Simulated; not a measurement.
# Thermal conductivity of zinc-blende BAs at a boundary length of 300 nm: one mean free path against the spectrum

Boron arsenide attracts device engineers because its bulk crystal conducts heat exceptionally well. A small channel may not inherit that advantage, since its walls stop phonons that would travel much farther in the bulk. We ask how much conductivity remains at a boundary length of 300 nm, whether one mean free path suffices to find it, and how much hotter a small wire then runs.

## From the Boltzmann equation to a sum over paths

Let mode $\lambda$ have frequency $\omega_\lambda$, velocity $\mathbf v_\lambda$, lifetime $\tau_\lambda$ and equilibrium occupation $n^0_\lambda$. In a steady temperature gradient along $x$, the relaxation-time approximation lets each mode return to equilibrium independently:

$$v_{\lambda x}\,\frac{\partial n^0_\lambda}{\partial T}\,\frac{dT}{dx}=-\frac{\delta n_\lambda}{\tau_\lambda}.$$

The heat flux in a crystal of volume $V$ is

$$q_x=\frac1V\sum_\lambda\hbar\omega_\lambda v_{\lambda x}\,\delta n_\lambda=-\frac{dT}{dx}\sum_\lambda C_\lambda v_{\lambda x}^2\tau_\lambda,\qquad C_\lambda=\frac{\hbar\omega_\lambda}{V}\frac{\partial n^0_\lambda}{\partial T}.$$

In a cubic crystal the three diagonal elements of the conductivity are equal. Taking a third of the trace and writing $\Lambda_\lambda=v_\lambda\tau_\lambda$ gives

$$\kappa_0=\frac13\sum_\lambda C_\lambda v_\lambda\Lambda_\lambda .$$

Matthiessen's rule, the second approximation, treats the boundary as an independent scatterer with rate $v_\lambda/L$:

$$\frac1{\tau'_\lambda}=\frac{v_\lambda}{\Lambda_\lambda}+\frac{v_\lambda}{L}\quad\Rightarrow\quad\Lambda'_\lambda=\frac{\Lambda_\lambda}{1+\Lambda_\lambda/L}.$$

Each mode's part of $\kappa_0$ is thus multiplied by $1/(1+\Lambda_\lambda/L)$. If $F(\Lambda)$ is the share of $\kappa_0$ carried by paths below $\Lambda$, then

$$\kappa(L)=\kappa_0\int_0^\infty\frac{dF}{1+\Lambda/L}\approx\kappa_0 S,\qquad S=\sum_i\frac{\Delta F_i}{1+\Lambda_i/L}.$$

The last form replaces all paths in a bin by one representative $\Lambda_i$. Giving every phonon the same path leaves $\kappa=\kappa_0/(1+\Lambda/L)$.

## The boundary length of a round wire

Consider a long wire of radius $R$ without internal scattering, whose walls absorb phonons and re-emit them diffusely at the local temperature. A phonon arriving at angle $\theta$ to the axis left the wall a distance $\rho/\sin\theta$ away, where $\rho$ is that distance projected on the cross-section. It carries the temperature of its starting point, so for a group with heat capacity $C$ and speed $v$

$$\kappa=\frac{Cv}{4\pi}\left\langle\int_0^{2\pi}\!\rho\,d\phi\right\rangle\int_0^\pi\cos^2\theta\,d\theta=\frac{Cv}{8}\left\langle\int_0^{2\pi}\!\rho\,d\phi\right\rangle .$$

For a fixed direction $\phi$, a chord of length $c=2\sqrt{R^2-y^2}$ contributes $c^2/2$ to the area integral of $\rho$. The average over the cross-section is

$$\langle\rho\rangle=\frac1{\pi R^2}\int_{-R}^{R}2(R^2-y^2)\,dy=\frac{8R}{3\pi}.$$

Multiplication by $2\pi$ gives $16R/3$, hence $\kappa=Cv(2R)/3$. Casimir's length is therefore the diameter. In a fine-grained film $L$ is instead an effective length, which exceeds the grain size if the grain boundaries let many phonons through.

## The numbers for BAs

| quantity | symbol | value | unit | origin |
| --- | --- | --- | --- | --- |
| bulk conductivity at 300 K, population part, a third of the trace | $\kappa_0$ | 1787 | W/(m K) | computed [1] |
| mean free path below which half of κ is carried | $\Lambda_{1/2}$ | 1920 | nm | computed [1] |
| boundary length | $L$ | 300 | nm | setting of the run |
| length of a round wire of diameter L, heated at one end and cooled at the other | $\ell$ | 6000 | nm | chosen condition |
| power | $P$ | 100 | µW | chosen condition |

[1] Computed: unnamed code, plane waves and PAW, r2SCAN, three-phonon and isotope scattering, relaxation-time approximation, summed on a 23×23×23 mesh of wave vectors.

The bulk value is the population part, meaning the heat carried by mode occupations. Starting structures of one or more of the runs came from the Crystallography Open Database.

With the median path $\Lambda_{1/2}$ for all phonons,

$$\kappa_{\rm grey}=\frac{\kappa_0}{1+\Lambda_{1/2}/L}=\frac{1787}{1+1920/300}=241\ \mathrm{W/(m\,K)}.$$

For the spectrum, the cumulative curve is cut into half decades. The two open-ended groups are represented by the middles of the half decades next to their finite edges.

Share of κ₀ carried by phonons in each half decade of mean free path (from the cumulative curve), and its suppression 1/(1 + Λ/L) at the geometric middle (computed: unnamed code, plane waves and PAW, r2SCAN, three-phonon and isotope scattering, relaxation-time approximation, summed on a 23×23×23 mesh of wave vectors):

| from (nm) | to (nm) | share | Λ (nm) | 1/(1 + Λ/L) | product |
| --- | --- | --- | --- | --- | --- |
| 0 | 316 | 0.018 | 178 | 0.6276 | 0.0113 |
| 316 | 1000 | 0.151 | 562 | 0.3480 | 0.0525 |
| 1000 | 3160 | 0.678 | 1780 | 0.1442 | 0.0978 |
| 3160 | 10000 | 0.133 | 5620 | 0.0507 | 0.0067 |
| 10000 | end | 0.020 | 17800 | 0.0166 | 0.0003 |
| sum |  | 1.000 |  |  | 0.1686 |

The sum of the products is $S$, so

$$\kappa_{\rm spec}=\kappa_0S=1787\times0.1686=301\ \mathrm{W/(m\,K)}.$$

The single path that would give this result follows from $S=1/(1+\Lambda_{\rm eff}/L)$:

$$\Lambda_{\rm eff}=L\left(\frac1S-1\right)=300\left(\frac1{0.1686}-1\right)=1480\ \mathrm{nm}.$$

Now let the whole power $P$ enter one end of a wire of diameter $L$ and leave at the other. The walls shorten every path to less than $L$, and the wire is twenty diameters long, so Fourier's law applies along it:

$$\Delta T=\frac{P\ell}{\kappa_{\rm spec}\,\pi L^2/4}=\frac{(100\times10^{-6}\ \mathrm{W})(6000\times10^{-9}\ \mathrm{m})}{301\ \mathrm{W/(m\,K)}\times\pi(300\times10^{-9}\ \mathrm{m})^2/4}=28.2\ \mathrm{K}.$$

Since $\Delta T\propto1/\kappa$, the bulk conductivity would have predicted

$$\Delta T_{\rm bulk}=S\,\Delta T=0.1686\times28.2=4.75\ \mathrm{K}.$$

## What the comparison shows

| quantity | by hand | reference | unit | hand value less reference |
| --- | --- | --- | --- | --- |
| conductivity, one path | 241 | 287 (a) | W/(m K) | −46.0 (−16.0 %) |
| conductivity, binned spectrum | 301 | 287 (a) | W/(m K) | +14 (+4.9 %) |

(a) Full calculation: unnamed code, plane waves and PAW, r2SCAN, three-phonon and isotope scattering, relaxation-time approximation, summed on a 23×23×23 mesh of wave vectors, a boundary rate v/L added to every mode.

The reference adds the same boundary rate to every mode separately. It therefore tests the reduction to one path or to five bins, but not Matthiessen's rule or the description of the walls.

The one-path result is low because it suppresses all phonons alike. In the table of shares, paths below 1000 nm carry about a sixth of the bulk heat but supply more than a third of what survives.

The binned result is slightly high because the bins are coarse. The full cumulative curve shows that most of the heat in the bin from 316 to 1000 nm is carried by paths near its upper edge, so the representative path of 562 nm suppresses it too little. Finer bins remove most of the excess. The largest bin contributes little to the error: its heat also leans towards longer paths, but the spread of paths within it nearly compensates.

The run's values at all its boundary lengths, 300 K (computed: unnamed code, plane waves and PAW, r2SCAN, three-phonon and isotope scattering, relaxation-time approximation, summed on a 23×23×23 mesh of wave vectors):

| L (nm) | κ (W/(m K)) | one-path model |
| --- | --- | --- |
| 10 | 12.7 | 9.26 |
| 30 | 36.8 | 27.5 |
| 100 | 113 | 88.5 |
| 1000 | 656 | 612 |
| 10000 | 1480 | 1500 |
| 100000 | 1750 | 1750 |

The relative error of the one-path model grows towards small $L$ and nearly vanishes at large $L$. The effective path thus depends on size, and no single length describes the material.

## How far the result carries over to a real crystal

In BAs three-phonon scattering is unusually weak, and four-phonon scattering is known to matter. It is absent from both the estimate and the reference, which makes their intrinsic paths too long. The relaxation-time approximation errs the other way, because it counts momentum-conserving collisions as fully resistive.

The wire is less sensitive to such errors than the bulk. At fixed $C$ and $v$, a group contributes in proportion to $\Lambda_i/(1+\Lambda_i/L)$, whose logarithmic derivative with respect to $\Lambda_i$ is $1/(1+\Lambda_i/L)$. Weighted by the products in the table, this is about a quarter. If all intrinsic paths were a third shorter, the bulk conductivity would fall by a third but that of the wire by only about a tenth. The computed sixfold loss would then become a loss by a factor between four and five.

## Use in a design

For a thermal budget, the wire should be assigned about 300 W/(m K) and a rise of about 30 K under the chosen load. The bulk value would understate the heating about sixfold. Compared with the full calculation, the one-path value overstates the heating by roughly a fifth, which is tolerable for a first, cautious layout.

The diameter needs more care than the intrinsic paths. The logarithmic derivative of $\kappa$ with respect to $L$ is one minus the quarter found above, and the area adds a power of two, so $\Delta T$ varies roughly as $L^{-2.8}$. A 5 % error in diameter changes the predicted rise by about 14 %.

Partly specular walls would lower the heating, while dopants, alloying and contact resistance would raise it. A margin of some tens of per cent is reasonable for a clean wire with rough walls; contacts need their own allowance, and in an experiment their resistance must be separated from that of the wire before $\kappa$ is extracted.

Wall times in the study that this comes from, which may hold more runs than are used here (r2SCAN, BAs, cutoff 500 eV), all on 1 × NVIDIA GB200 with 18 threads of Arm Neoverse V2, shared host:

| run | atoms | k-mesh | q-mesh | third-order supercell | dense mesh | wall time |
| --- | --- | --- | --- | --- | --- | --- |
| cell relaxation | 2 | 10×10×10 | – | – | – | 2.7 s |
| cell relaxation | 2 | 12×12×12 | – | – | – | 2.2 s |
| finite-displacement phonons and thermal conductivity | 2 in the unit cell | 6×6×6 | 6×6×6 | 3×3×3 | 23×23×23 | 2.2 min |
